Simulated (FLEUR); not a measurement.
# NaNiO2: a list in the functional, part 2 of 2

How far do the magnetic results of NaNiO2 hang on the functional?

FLEUR MaX-R8.1; several functionals, all with U = 8.4 eV, J = 0.9 eV on Ni d; all-electron FLAPW, Dirac cores, scalar-relativistic bands.

So far, largest spin moment in the muffin-tin sphere (μB): step 2 (rung 1 (LDA (VWN)), start ferro +, LDA LAPW, FLEUR) 1.36; step 3 (PBE LAPW) 1.47; step 4 (PBEsol LAPW) 1.43; step 5 (revPBE LAPW) 1.48.

## Step 6: Set 5 (Wu-Cohen GGA), start ferro +

Level of this step: Wu-Cohen GGA with U = 8.4 eV, J = 0.9 eV on Ni d; all-electron FLAPW, Dirac cores, scalar-relativistic bands (FLEUR).

The input, inp.xml:

```
<?xml version="1.0" encoding="UTF-8" standalone="no"?>
<fleurInput fleurInputVersion="0.39">
   <comment>
      NaNiO2
   </comment>
   <calculationSetup>
      <cutoffs Kmax="4.4" Gmax="13.2" GmaxXC="13.2" numbands="0"/>
      <scfLoop itmax="130" minDistance="0.0001" maxIterBroyd="15" imix="Anderson" alpha="0.05" precondParam="0.0" spinf="2.0" sdNocoIR="T"/>
      <coreElectrons ctail="T" frcor="F" kcrel="0" coretail_lmax="0"/>
      <xcFunctional name="wc" relativisticCorrections="F"/>
      <magnetism jspins="2"/>
      <soc l_soc="F" theta="0.0" phi="0.0" spav="F"/>
      <expertModes spex="0" secvar="F"/>
      <geometryOptimization l_f="F" forcealpha="1.0" forcemix="BFGS" epsdisp="0.00001" epsforce="0.00001"/>
      <ldaU l_linMix="F" mixParam="0.05" spinf="1.0"/>
   </calculationSetup>
   <cell>
      <bzIntegration valenceElectrons="39.0" mode="hist" fermiSmearingEnergy="0.00110248">
         <kPointListSelection listName="default-1"/>
         <xi:include xmlns:xi="http://www.w3.org/2001/XInclude" href="kpts.xml"> </xi:include>
      </bzIntegration>
      <xi:include xmlns:xi="http://www.w3.org/2001/XInclude" href="sym.xml"> </xi:include>
      <bulkLattice scale="1.0">
         <bravaisMatrix>
            <row-1>    5.0361201220589997    -2.7023083581779996     0.0000000000000000</row-1>
            <row-2>    5.0361201220589997     2.7023083581779996     0.0000000000000000</row-2>
            <row-3>   -3.6994398489547748     0.0000000000000000     9.8946013357109095</row-3>
         </bravaisMatrix>
      </bulkLattice>
   </cell>
   <atomSpecies>
      <species name="Sodium (Na)" element="Na" atomicNumber="11">
         <mtSphere radius="2.63" gridPoints="869" logIncrement="0.013"/>
         <atomicCutoffs lmax="10" lnonsphr="8"/>
         <electronConfig flipSpins="F">
            <coreConfig>(1s1/2)</coreConfig>
            <valenceConfig>(2s1/2) (2p1/2) (2p3/2) (3s1/2)</valenceConfig>
            <stateOccupation state="(3s1/2)" spinUp="0.500000" spinDown="0.500000"/>
         </electronConfig>
         <energyParameters s="3" p="3" d="3" f="4"/>
         <lo type="SCLO" l="0" n="2" eDeriv="0"/>
         <lo type="SCLO" l="1" n="2" eDeriv="0"/>
      </species>
      <species name="Nickel (Ni2.001" element="Ni" atomicNumber="28">
         <mtSphere radius="2.3" gridPoints="761" logIncrement="0.016"/>
         <atomicCutoffs lmax="8" lnonsphr="6"/>
         <electronConfig flipSpins="F">
            <coreConfig>(1s1/2) (2s1/2) (2p1/2) (2p3/2)</coreConfig>
            <valenceConfig>(3s1/2) (3p1/2) (3p3/2) (4s1/2) (3d3/2) (3d5/2)</valenceConfig>
            <stateOccupation state="(3d3/2)" spinUp="2.0" spinDown="1.2"/>
            <stateOccupation state="(3d5/2)" spinUp="3.0" spinDown="1.8"/>
         </electronConfig>
         <energyParameters s="4" p="4" d="3" f="4"/>
         <ldaU l="2" U="8.4" J="0.9" l_amf="F"/>
         <lo type="SCLO" l="0" n="3" eDeriv="0"/>
         <lo type="SCLO" l="1" n="3" eDeriv="0"/>
      </species>
      <species name="Oxygen (O)" element="O" atomicNumber="8">
         <mtSphere radius="1.3" gridPoints="431" logIncrement="0.024"/>
         <atomicCutoffs lmax="6" lnonsphr="4"/>
         <electronConfig flipSpins="F">
            <coreConfig>(1s1/2)</coreConfig>
            <valenceConfig>(2s1/2) (2p1/2) (2p3/2)</valenceConfig>
            <stateOccupation state="(2p1/2)" spinUp="0.666667" spinDown="0.666667"/>
            <stateOccupation state="(2p3/2)" spinUp="1.333333" spinDown="1.333333"/>
         </electronConfig>
         <energyParameters s="2" p="2" d="3" f="4"/>
      </species>
   </atomSpecies>
   <atomGroups>
      <atomGroup species="Sodium (Na)">
         <relPos label="                   1">1.000/2.000 1.000/2.000 1.000/2.000</relPos>
         <force calculate="T" relaxXYZ="TTT"/>
      </atomGroup>
      <atomGroup species="Nickel (Ni2.001">
         <relPos label="                   2">.0000000000 .0000000000 .0000000000</relPos>
         <force calculate="T" relaxXYZ="TTT"/>
      </atomGroup>
      <atomGroup species="Oxygen (O)">
         <relPos label="                   3">.2780000000 .2780000000 -.2050000000</relPos>
         <relPos label="                   4">-.2780000000 -.2780000000 .2050000000</relPos>
         <force calculate="T" relaxXYZ="TTT"/>
      </atomGroup>
   </atomGroups>
   <output dos="F" band="F" slice="F">
      <bandDOS minEnergy="-.5*Htr" maxEnergy="0.5*Htr" sigma="0.015" storeEVData="T"/>
      <plotting iplot="0" polar="F">
         <plot TwoD="T" vec1="  1.0  0.0  0.0" vec2="  0.0  1.0  0.0" vec3="  0.0  0.0  1.0" zero="  0.0  0.0  0.0" file="plot"/>
      </plotting>
      <moessbauerParams electricFieldGradient="F" isomerShift="F" coreHyperfine="F" valenceHyperfine="F"/>
   </output>
</fleurInput>
```

The input, crystal.txt:

```
NaNiO2
&input film=F cartesian=F /
2.66500000000  -1.43000000000  0.00000000000
2.66500000000  1.43000000000  0.00000000000
-1.95765926120  0.00000000000  5.23599753790
1.8897261246
1.0 1.0 1.0

4
11 0.50000000000  0.50000000000  0.50000000000
28 0.00000000000  0.00000000000  0.00000000000 : 2.001
8 0.27800000000  0.27800000000  0.79500000000
8 0.72200000000  0.72200000000  0.20500000000

&kpt div1=8 div2=8 div3=4 gamma=T /
```

Command:

```
$ OMP_NUM_THREADS=1 inpgen -f crystal.txt > inpgen.log  # inp.xml is then edited as shown
$ OMP_NUM_THREADS=1 mpirun -n 2 fleur_MPI > fleur.log
```

What it wrote:

```text
[banner, memory and clock lines left out]
Welcome to FLEUR        (www.flapw.de)
      MaX-Release 8.1          (www.max-centre.eu)

 ========== k-point set info ==========
 Selected k-point list: default-1
 k-point list type: mesh
 8 x 8 x 4
 Number of k points: 78

 [... set-up left out ...]
 no density matrix found ... skipping LDA+U
 Reset of history
 Iteration:     1   Distance:      31.10331234 me/bohr^3
 Iteration:     2   Distance:      31.65772669 me/bohr^3
 Iteration:     3   Distance:      26.05478217 me/bohr^3
 Iteration:     4   Distance:      21.60439508 me/bohr^3
[...]
[... left out ...]
            <freeEnergy value="-1832.8020227748"/>
            <extrapolationTo0K value="-1832.8019165730"/>
         </totalEnergy>
         [... left out ...]
         <ldaUDensityMatrixConvergence>
            <distance spin="1" distance="0.015331"/>
            <distance spin="2" distance="0.050611"/>
         </ldaUDensityMatrixConvergence>
         <densityConvergence units="me/bohr^3">
            <chargeDensity spin="1" distance="0.3320475207"/>
            <chargeDensity spin="2" distance="0.4739960589"/>
            <overallChargeDensity distance="0.5066207049"/>
            <spinDensity distance="0.6427994253"/>
         </densityConvergence>
      </iteration>
```

Run time: 12 min. Hardware: 2 MPI ranks of Arm Neoverse V1, shared host; peak memory 0.25 GiB.

The run stopped without converging, so none of its numbers is a property of the system.

After 130 cycles the density distance stands at 0.64 me/bohr³, above the threshold of 0.0001.

## Step 7: Set 6 (PW91), start ferro +

Changes to inp.xml since step 6:

```diff
@@ -9,3 +9,3 @@
       <coreElectrons ctail="T" frcor="F" kcrel="0" coretail_lmax="0"/>
-      <xcFunctional name="wc" relativisticCorrections="F"/>
+      <xcFunctional name="pw91" relativisticCorrections="F"/>
       <magnetism jspins="2"/>
```

crystal.txt is that of step 6.

What it wrote:

```text
[banner, memory and clock lines left out]
Welcome to FLEUR        (www.flapw.de)
      MaX-Release 8.1          (www.max-centre.eu)

 ========== k-point set info ==========
 Selected k-point list: default-1
 k-point list type: mesh
 8 x 8 x 4
 Number of k points: 78

 [... set-up left out ...]
 no density matrix found ... skipping LDA+U
 Reset of history
 Iteration:     1   Distance:      31.82448295 me/bohr^3
 Iteration:     2   Distance:      34.05050894 me/bohr^3
 Iteration:     3   Distance:      27.79567029 me/bohr^3
 Iteration:     4   Distance:      21.53518974 me/bohr^3
[...]
[... left out ...]
            <freeEnergy value="-1834.2457615596"/>
            <extrapolationTo0K value="-1834.2457342881"/>
         </totalEnergy>
         [... left out ...]
         <ldaUDensityMatrixConvergence>
            <distance spin="1" distance="0.000004"/>
            <distance spin="2" distance="0.000007"/>
         </ldaUDensityMatrixConvergence>
         <densityConvergence units="me/bohr^3">
            <chargeDensity spin="1" distance="0.0000557188"/>
            <chargeDensity spin="2" distance="0.0000538270"/>
            <overallChargeDensity distance="0.0000743609"/>
            <spinDensity distance="0.0000804631"/>
         </densityConvergence>
      </iteration>
```

Wall time 5.8 min (2 MPI ranks); peak memory 0.25 GiB.

This step gave:

```yaml
free_energy: -49912.3699 eV
program_s_band_gap_on_this_mesh_in_a_metal_only_a_level_spacing: 0.04950 eV
magnetization: 1 μB
final_state: ferromagnetic, with opposed induced moments
largest_moment: 1.468 μB
```

The largest moment moves by -0.01 μB from set 4, at 1.0 times its CPU time.

## Step 8: The sets together

List, by row:

```csv
set,functional,state from the first start,"moment, first (μB)","CPU time (s), all starts"
1,LDA (VWN),ferromagnetic,1.358,489.2
2,PBE,ferromagnetic,1.468,665.5
3,PBEsol,ferromagnetic,1.435,639.1
4,revPBE,ferromagnetic,1.48,670.8
6,PW91,ferromagnetic,1.468,691.5
```

## Step 9: What came out

| Property | Result |
| --- | --- |
| range of the moment in the table, first start | 1.36 to 1.48 μB |
| range of CPU time | 8.2 min to 12 min |

For the first start the functionals, all with the same U, give moments from 1.36 to 1.48 μB, so the choice is one of physics, not of convergence; all use the same cell, so differences in their own lattice constants don't enter. Set 5 gave no finished run and is missing from the table. Only the parallel order fits this cell, so the list says nothing of other orders.

[Logs and program files are shortened in this print: banners, set-up blocks, solver, clock and traceback lines can be left out without a mark of their own.]

[Logs are printed without paths, hosts, clocks, repeated set-up lines and the standing remarks that a program may print on its own settings, such as how far it seeks lower states.]

[Hosts, paths, dates, database ids (printed as entryN), source tags and the programs' standing remarks are cut or masked in the printed files.]

[Where a cell is said to come from a database of computed structures, the database is the Materials Project.]
